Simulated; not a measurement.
## The vacancy V_O in CaO (Fm-3m) at charge 0

One charge state (0) of a vacancy in CaO (Fm-3m), run in a cell of 54 host atoms with 1 O taken out.

Method: plane-wave PAW DFT, r2SCAN; relaxation and single points of a defect supercell.

## (1) Starting point

The cell holds 53 atoms: 27 Ca and 26 O. Its edges and angles: a = 9.867 Å, b = 9.867 Å, c = 9.867 Å, α = 60.0°, β = 60.0°, γ = 60.0°. It derives from CaO (space group Fm-3m). Nearest the centre at fractional (0.500, 0.500, 0.500): Ca46 at 2.33 Å, Ca50 at 2.33 Å, Ca34 at 2.33 Å, Ca28 at 2.33 Å, Ca44 at 2.33 Å, Ca32 at 2.33 Å, O31 at 3.29 Å, O22 at 3.29 Å.

Structure file:

```xyz
53
Lattice="0.0000 6.9773 6.9773 6.9773 0.0000 6.9773 6.9773 6.9773 0.0000" Properties=species:S:1:pos:R:3 pbc="T T T"
Ca    0.0000    0.0000    0.0000
O     2.3258    2.3258    2.3258
Ca    2.3258    2.3258    0.0000
O     4.6515    4.6515    2.3258
Ca    4.6515    4.6515    0.0000
O     6.9773    6.9773    2.3258
Ca    2.3258    0.0000    2.3258
O     4.6515    2.3258    4.6515
Ca    4.6515    2.3258    2.3258
O     6.9773    4.6515    4.6515
Ca    6.9773    4.6515    2.3258
O     9.3030    6.9773    4.6515
Ca    4.6515    0.0000    4.6515
O     6.9773    2.3258    6.9773
Ca    6.9773    2.3258    4.6515
O     9.3030    4.6515    6.9773
Ca    9.3030    4.6515    4.6515
O    11.6288    6.9773    6.9773
Ca    0.0000    2.3258    2.3258
O     2.3258    4.6515    4.6515
Ca    2.3258    4.6515    2.3258
O     4.6515    6.9773    4.6515
Ca    4.6515    6.9773    2.3258
O     6.9773    9.3030    4.6515
Ca    2.3258    2.3258    4.6515
O     4.6515    4.6515    6.9773
Ca    4.6515    4.6515    4.6515
Ca    6.9773    6.9773    4.6515
O     9.3030    9.3030    6.9773
Ca    4.6515    2.3258    6.9773
O     6.9773    4.6515    9.3030
Ca    6.9773    4.6515    6.9773
O     9.3030    6.9773    9.3030
Ca    9.3030    6.9773    6.9773
O    11.6288    9.3030    9.3030
Ca    0.0000    4.6515    4.6515
O     2.3258    6.9773    6.9773
Ca    2.3258    6.9773    4.6515
O     4.6515    9.3030    6.9773
Ca    4.6515    9.3030    4.6515
O     6.9773   11.6288    6.9773
Ca    2.3258    4.6515    6.9773
O     4.6515    6.9773    9.3030
Ca    4.6515    6.9773    6.9773
O     6.9773    9.3030    9.3030
Ca    6.9773    9.3030    6.9773
O     9.3030   11.6288    9.3030
Ca    4.6515    4.6515    9.3030
O     6.9773    6.9773   11.6288
Ca    6.9773    6.9773    9.3030
O     9.3030    9.3030   11.6288
Ca    9.3030    9.3030    9.3030
O    11.6288   11.6288   11.6288
```

Known beforehand: the electronic dielectric constant, 3.85, and the static one, 16.67, computed on the host (DFPT, PBEsol, on the r2SCAN cell), and a cell off the functional's own equilibrium shifts the ionic part.

The relaxed host is scaled by −3.0 % along all axes; the dielectric constants are those of the unstrained host.

The cell's shortest repeat is 9.9 Å.

## (2) Relaxing the atoms, r2SCAN

Each atom starts 0.05 Å or so off its site in a random direction: a symmetric start keeps its symmetry, and would miss off-centre moves and Jahn–Teller distortions. Forces are taken at one point at (¼, ¼, ¼).

Input file q0.relax/input.yaml:

```yaml
crystal:
  lattice:
    - [0.0, 2.32576162, 2.32576162]
    - [2.32576162, 0.0, 2.32576162]
    - [2.32576162, 2.32576162, 0.0]
  atoms:
    - { symbol: Ca, position: [0.0, 0.0, 0.0] }
    - { symbol: O, position: [0.5, 0.5, 0.5] }
  supercell: [3, 3, 3]
  defects: [{ vacancy: 27 }]
basis:
  ecutwfc: 500
  xc_grid: 2
hamiltonian:
  xc: r2scan
  pseudopotentials: { kind: paw, paw: { folder: soft_1 } }
kpoints:
  mp_grid: { grid: [1, 1, 1], shift: [0.25, 0.25, 0.25] }
scf:
  occupations: { method: fixed }
  max_iter: 80
output:
  forces: true
  charged_corrections: { epsilon: 3.85, static_epsilon: 16.67 }
relax:
  f_tol: 0.02
  max_steps: 80
  random_displacement: { amplitude: 0.05, seed: 618 }
checkpoint:
  write: "../q0.relax.run"
  compress: false
  write_wavefunctions: true
  write_every: 100000
```

Command:

```
dft run input.yaml --threads 4 --pin off --max-ram 15073MiB --backend cpu --events-out ev --progress --plain --runs-dir out
```

Numbers of over 12 decimals in the logs are rounded to 6 here.

The program printed:

```text
[... repeated set-up lines and file paths are left out, and long positions are rounded to six places ...]
Engine: dft, aarch64-unknown-linux-gnu
Pseudopotentials: kind: paw
Pseudopotential: Ca, paw, valence charge 10, recommended cutoff 500 eV (meta_gga), soft_1/Ca.paw
Pseudopotential: O, paw, valence charge 6, recommended cutoff 500 eV (meta_gga), soft_1/O.paw
Functional definition: r2SCAN
  parameter k0 = 0.174
  parameter k1 = 0.065
  parameter a1 = 4.9479
  exchange = r2scan_x(k0 = k0, k1 = k1, a1 = a1)
  correlation = r2scan_c
Crystal: 53 atoms, lattice volume = 679.343 Å³
Basis set: ecut = 500 eV, 17153 PW (Γ), exchange–correlation on 144×144×144 points (8 copies of the dense FFT grid, shifted against one another)
Bands: 266, of which v1, the nominal top of the filled ones, is band 213 counted from 1 (212 counted from 0)
Symmetry: 1 space group operations
k-points: 1
Non-local potential: Ca, projectors of the file, l = 0: 3, l = 1: 2, l = 2: 2
Non-local potential: O, projectors of the file, l = 0: 2, l = 1: 2, l = 2: 1
PAW form: soft (Blöchl's): semilocal exchange-correlation on the pseudo side does not see the compensation charge
PAW frozen core: Ca, regenerated for the run's functional (the file was generated under x = pbe(κ = 0.804, μ = 0.219515), c = pbe(β = 0.066725))
PAW frozen core: O, regenerated for the run's functional (the file was generated under x = pbe(κ = 0.804, μ = 0.219515), c = pbe(β = 0.066725))
PAW one-centre angular grid: Ca, 302 points (default); XC on 160 Gauss nodes
PAW one-centre angular grid: O, 302 points (default); XC on 160 Gauss nodes
Initial density: superposition of atomic densities (chi_scale 0.1, normalization cell, long waves kept (reshape's long-wave potential 0.33 eV rms))
Initial wavefunctions: pseudopotential atomic-orbital guess
Functional: x = r2scan, c = r2scan; τ floored in thin density (d = 2e-4 eV/Å³)
SCF iter   1: F=—  HF=-64067.017843 eV  |F-HF|=—  |Δ(HF+E_count)|=         —  Δρ=8.66e-2  dr2=4.93e1  dr2_τ=1.38e0  ethr=3.10e-3  ⟨swp⟩=11.0  Hψ=1157  notcnv=0  defer=48
preconditioner: auto → Resta (q_TF=auto, 2.524 Å⁻¹)  ε∞=3.2  [insulator: Δε(μ)=2.472 eV  Ē_g=18.660 eV  n_scr=168 (ndim 8)  ℏωp=27.5 eV  f_vac=0.000  ε∞_Penn≈3.2]
SCF iter   2: F=—  HF=-64062.669589 eV  |F-HF|=—  |Δ(HF+E_count)|=    4.35e0  Δρ=3.62e-2  dr2=9.78e0  dr2_τ=1.40e0  ethr=3.10e-3  ⟨swp⟩=5.0  Hψ=805  notcnv=0  defer=51
SCF iter   3: F=—  HF=-64062.631714 eV  |F-HF|=—  |Δ(HF+E_count)|=   3.79e-2  Δρ=1.80e-2  dr2=2.27e0  dr2_τ=1.65e-1  ethr=2.30e-3  ⟨swp⟩=3.0  Hψ=629  notcnv=0  defer=51
SCF iter   4: F=—  HF=-64063.435667 eV  |F-HF|=—  |Δ(HF+E_count)|=   8.04e-1  Δρ=5.68e-3  dr2=2.37e-1  dr2_τ=1.17e-2  ethr=5.33e-4  ⟨swp⟩=3.0  Hψ=292  notcnv=0  defer=52
SCF iter   5: F=—  HF=-64063.481296 eV  |F-HF|=—  |Δ(HF+E_count)|=   4.56e-2  Δρ=1.57e-3  dr2=1.45e-2  dr2_τ=1.41e-3  ethr=5.55e-5  ⟨swp⟩=3.0  Hψ=372  notcnv=0  defer=53
SCF iter   6: F=—  HF=-64063.480304 eV  |F-HF|=—  |Δ(HF+E_count)|=   9.92e-4  Δρ=4.58e-4  dr2=1.10e-3  dr2_τ=1.58e-4  ethr=3.40e-6  ⟨swp⟩=2.0  Hψ=384  notcnv=0  defer=50
SCF iter   7: F=—  HF=-64063.479934 eV  |F-HF|=—  |Δ(HF+E_count)|=   3.70e-4  Δρ=9.85e-5  dr2=3.65e-5  dr2_τ=8.24e-6  ethr=2.58e-7  ⟨swp⟩=2.0  Hψ=370  notcnv=0  defer=50
SCF iter   8: F=-64063.479967 eV  HF=-64063.479968 eV  |F-HF|=5.31e-7  |Δ(HF+E_count)|=   3.34e-5  Δρ=2.49e-5  dr2=3.01e-6  dr2_τ=3.84e-7  ethr=2.35e-9  ⟨swp⟩=5.0  Hψ=748  notcnv=0
SCF 1 converged in 8 iterations: F = -64063.479967 eV  dr2 = 3.01e-6
  greatest PAW one-centre occupation: 0.995 electrons in one spin orbital (limit 2), on the Ca atom at site 0 (counted from 0), in its partial waves of l = 0
relax step   1: F+E_penalty+E_count = -64063.47996717 eV  Δ(F+E_penalty+E_count) = +0.000e0 eV  max|allowed force component| = 9.425e-1 eV/Å  Δτ_max = 0.0000 Å  (8 SCF iters, dr2 threshold 1.00e-5 eV, accepted)
[... the SCF cycles and remarks between the steps are left out from here to the last step ...]
relax step   2: F+E_penalty+E_count = -64063.62100858 eV  Δ(F+E_penalty+E_count) = -1.410e-1 eV  max|allowed force component| = 1.300e0 eV/Å  Δτ_max = 0.1886 Å  (6 SCF iters, dr2 threshold 5.55e-5 eV, accepted)
relax step   3: F+E_penalty+E_count = -64064.27697871 eV  Δ(F+E_penalty+E_count) = -6.560e-1 eV  max|allowed force component| = 3.694e-2 eV/Å  Δτ_max = 0.1165 Å  (6 SCF iters, dr2 threshold 1.00e-4 eV, accepted)
relax step   4: F+E_penalty+E_count = -64064.27698142 eV  Δ(F+E_penalty+E_count) = -2.705e-6 eV  max|allowed force component| = 3.767e-2 eV/Å  Δτ_max = 0.0000 Å  (4 SCF iters, accepted)
relax step   5: F+E_penalty+E_count = -64064.27637391 eV  Δ(F+E_penalty+E_count) = +6.075e-4 eV  max|allowed force component| = 8.176e-2 eV/Å  Δτ_max = 0.0112 Å  (6 SCF iters, rejected (line search))
SCF iter   1: F=—  HF=-64064.273883 eV  |F-HF|=—  |Δ(HF+E_count)|=         —  Δρ=4.33e-4  dr2=1.08e-3  dr2_τ=1.47e-2  ethr=2.51e-6  ⟨swp⟩=5.0  Hψ=620  notcnv=0  defer=50
SCF iter   2: F=—  HF=-64064.278357 eV  |F-HF|=—  |Δ(HF+E_count)|=   4.47e-3  Δρ=2.05e-4  dr2=2.33e-4  dr2_τ=2.67e-5  ethr=2.54e-7  ⟨swp⟩=2.0  Hψ=500  notcnv=0  defer=50
SCF iter   3: F=—  HF=-64064.278308 eV  |F-HF|=—  |Δ(HF+E_count)|=   4.94e-5  Δρ=8.34e-5  dr2=3.25e-5  dr2_τ=6.35e-6  ethr=5.48e-8  ⟨swp⟩=2.0  Hψ=405  notcnv=0  defer=50
SCF iter   4: F=—  HF=-64064.277632 eV  |F-HF|=—  |Δ(HF+E_count)|=   6.76e-4  Δρ=2.71e-5  dr2=2.44e-6  dr2_τ=6.21e-7  ethr=7.63e-9  ⟨swp⟩=2.0  Hψ=324  notcnv=0  defer=47
SCF iter   5: F=—  HF=-64064.277634 eV  |F-HF|=—  |Δ(HF+E_count)|=   2.22e-6  Δρ=8.21e-6  dr2=2.71e-7  dr2_τ=7.68e-8  ethr=5.72e-10  ⟨swp⟩=2.0  Hψ=432  notcnv=0  defer=47
SCF iter   6: F=-64064.277634 eV  HF=-64064.277634 eV  |F-HF|=9.00e-9  |Δ(HF+E_count)|=   1.22e-7  Δρ=2.08e-6  dr2=1.69e-8  dr2_τ=1.47e-9  ethr=2.35e-11  ⟨swp⟩=4.0  Hψ=749  notcnv=0
SCF 6 converged in 6 iterations: F = -64064.277634 eV  dr2 = 1.69e-8
relax step   6: F+E_penalty+E_count = -64064.27763413 eV  Δ(F+E_penalty+E_count) = -6.527e-4 eV  max|allowed force component| = 6.944e-3 eV/Å  Δτ_max = 0.0040 Å  (6 SCF iters, accepted)
NSCF: frozen V_eff on 1 k-points
the band table was solved once a step of the walk had ended and its energy, with any forces and stress, was formed, with the checks that follow a solve (1206 applications of the Hamiltonian). They found nothing against the state; [...]
iter 1 solved again at ethr=3.97e-12 eV; its pass at ethr=3.10e-3 eV (dr2=1.69e-8 eV) is discarded
SCF iter   1: F=—  HF=-64064.277634 eV  |F-HF|=—  |Δ(HF+E_count)|=         —  Δρ=2.08e-6  dr2=1.69e-8  dr2_τ=1.47e-9  ethr=3.97e-12  ⟨swp⟩=2.0  Hψ=739  notcnv=0
SCF iter   2: F=-64064.277634 eV  HF=-64064.277634 eV  |F-HF|=2.58e-9  |Δ(HF+E_count)|=   9.09e-9  Δρ=1.18e-6  dr2=5.89e-9  dr2_τ=6.59e-10  ethr=3.97e-12  ⟨swp⟩=3.0  Hψ=484  notcnv=0
SCF 7 converged in 2 iterations: F = -64064.277634 eV  dr2 = 5.89e-9
NSCF: frozen V_eff on 1 k-points
the band table was solved once a step of the walk had ended and its energy, with any forces and stress, was formed, with the checks that follow a solve (865 applications of the Hamiltonian). They found nothing against the state; [...]
SCF converged after 2 iterations
Free energy (F): -64064.277634 eV
Harris-Foulkes:  -64064.277634 eV  (|F-HF|=2.58e-9)
Internal energy: -64064.277634 eV  (E = F + TS)
E sigma→0 (E₀):  -64064.277634 eV
Fermi energy:    11.806568 eV
--- Per-component energies (eV) ---
  E_band       = -2580.572613
  E_kinetic    = 11447.475494
  E_local      = -22905.883350  (includes V_loc(G=0)·N_el)
  E_nonlocal   = 3777.918916
  E_hartree    = 7662.182800
  E_xc         = -5357.400575
  E_vxc        = -7623.217256  (∫ρ·V_xc dr)
  E_paw        = -27815.489925  (= ΣΔE_a)
  E_vpaw       = -3064.274344  (= ΣTr[D̂ρ^β])
  E_aug_tail   = 0.007457  (compensation charges beyond the density's cutoff)
  E_vtau       = 463.034761  (kinetic-family band-sum trace: ∫τ·v_τ [+ j·A + Jᵃ·Aᵃ] dr)
  E_ewald      = -30866.300012
  E_core_change = -6.788439  (= ΣΔE_core)
  E_smearing   = -0.000000  (= −TS)
  E_closure    = 0.000000  (closes the sum)
  Σ components = -64064.277634   (vs F -64064.277634, Δ=0.00e0)
--- Forces (eV/Å), atoms counted from 1 ---
  atom   1  Ca    -0.00202433    -0.00139262     0.00027528
  atom   2  O      0.00330826     0.00439302     0.00570387
  [... 9 atoms left out ...]
  atom  12  O      0.00350958    -0.00028265    -0.00078239
  [... 11 atoms left out ...]
  atom  24  O      0.00170384     0.00178612    -0.00204370
  [... 3 atoms left out ...]
  atom  28  Ca     0.00162245     0.00050546     0.00078820
  atom  29  O      0.00430471     0.00290272    -0.00116905
  [... 2 atoms left out ...]
  atom  32  Ca     0.00449278     0.00043321    -0.00063586
  [... 1 atom left out ...]
  atom  34  Ca    -0.00260229    -0.00509047    -0.00458104
  [... 9 atoms left out ...]
  atom  44  Ca     0.00281365     0.00621726     0.00026679
  atom  45  O      0.00121708    -0.00046053     0.00208890
  atom  46  Ca    -0.00532068    -0.00299957    -0.00292038
  [... 3 atoms left out ...]
  atom  50  Ca    -0.00266875    -0.00125088    -0.00397335
  [... 3 atoms left out ...]
  max |Σ_I F_I| component: 4.34e-2 eV/Å
--- Band table (eV) ---
  k-point 0: bands = ["-30.2770", "-30.2089", "-30.1810", "-30.1808", [... 258 left out ...] "17.2232", "17.2384", "17.2978", "17.3255"]
--- Relaxed structure (6 steps of the walk, 5 accepted, 0 SCFs on fresh bases) ---
  F+E_penalty+E_count = -64064.27763413 eV   max|allowed force component| = 6.944e-3 eV/Å
  atoms:
    - { symbol: Ca, position: [-0.001345, 0.000180, 0.000525] }
    - { symbol: O, position: [0.165288, 0.166799, 0.167128] }
    [... 9 atoms left out ...]
    - { symbol: O, position: [0.164971, 0.500142, 0.834223] }
    [... 11 atoms left out ...]
    - { symbol: O, position: [0.498701, 0.166418, 0.834208] }
    [... 3 atoms left out ...]
    - { symbol: Ca, position: [0.329952, 0.331399, 0.668856] }
    - { symbol: O, position: [0.498860, 0.500317, 0.834180] }
    [... 2 atoms left out ...]
    - { symbol: Ca, position: [0.329955, 0.668516, 0.331753] }
    [... 1 atom left out ...]
    - { symbol: Ca, position: [0.330365, 0.668939, 0.669263] }
    [... 9 atoms left out ...]
    - { symbol: Ca, position: [0.667034, 0.331407, 0.331713] }
    - { symbol: O, position: [0.832420, 0.500295, 0.500652] }
    - { symbol: Ca, position: [0.667473, 0.331802, 0.669277] }
    [... 3 atoms left out ...]
    - { symbol: Ca, position: [0.667466, 0.668965, 0.332129] }
    [... 3 atoms left out ...]
```

Wall time 71 s (4 threads of Arm Neoverse V2, shared host); peak memory 1.7 GiB.

Step by step:

| step | energy less that of the first step (eV) | largest force component (eV/Å) |
| --- | --- | --- |
| 1 | 0.0000 | 0.9425 |
| 2 | -0.1410 | 1.3004 |
| 3 | -0.7970 | 0.0369 |
| 4 | -0.7970 | 0.0377 |
| 5 | -0.7964 | 0.0818 |
| 6 | -0.7977 | 0.0069 |

Relaxation step 5 was tried and not accepted.

The atoms that moved most (Å, from the sites as typed, ahead of the random displacement, the mean shift of all atoms taken out):

| atom | dx | dy | dz | length |
| --- | --- | --- | --- | --- |
| Ca50 | 0.003 | 0.003 | 0.030 | 0.030 |
| Ca46 | 0.003 | 0.030 | 0.003 | 0.030 |
| Ca44 | -0.029 | -0.003 | -0.003 | 0.030 |
| Ca34 | 0.029 | 0.003 | 0.003 | 0.030 |
| Ca28 | -0.003 | -0.003 | -0.029 | 0.029 |
| Ca32 | -0.003 | -0.029 | -0.003 | 0.029 |
| O22 | -0.004 | -0.002 | -0.004 | 0.006 |
| O33 | 0.004 | 0.002 | 0.004 | 0.006 |

The largest force component ends at 0.0069 eV/Å, within the tolerance of 0.02 eV/Å. The energy fell by 0.80 eV, counted from the randomly displaced start.

The atoms nearest to the centre after the run:

| atom | distance (Å) |
| --- | --- |
| Ca50 | 2.347 |
| Ca46 | 2.350 |
| Ca44 | 2.351 |
| Ca34 | 2.360 |
| Ca32 | 2.360 |
| Ca28 | 2.363 |
| O43 | 3.284 |
| O45 | 3.285 |
| O39 | 3.286 |
| O31 | 3.292 |
| O33 | 3.292 |
| O29 | 3.293 |
| O24 | 3.295 |
| O26 | 3.295 |
| O22 | 3.297 |
| O16 | 3.301 |

[end of part 1 of 2]

[Logs are printed without paths, hosts, clocks, repeated set-up lines and the standing remarks that a program may print on its own settings, such as how far it seeks lower states.]

[Hosts, paths, dates, database ids (printed as entryN), source tags and the programs' standing remarks are cut or masked in the printed files.]

[A defect's name tells the site on which it was built; relaxed atoms can leave that site.]

[For some hosts the program warned that the k-mesh of the response run may be too coarse for force constants and the static dielectric constant; such warnings are not shown here.]
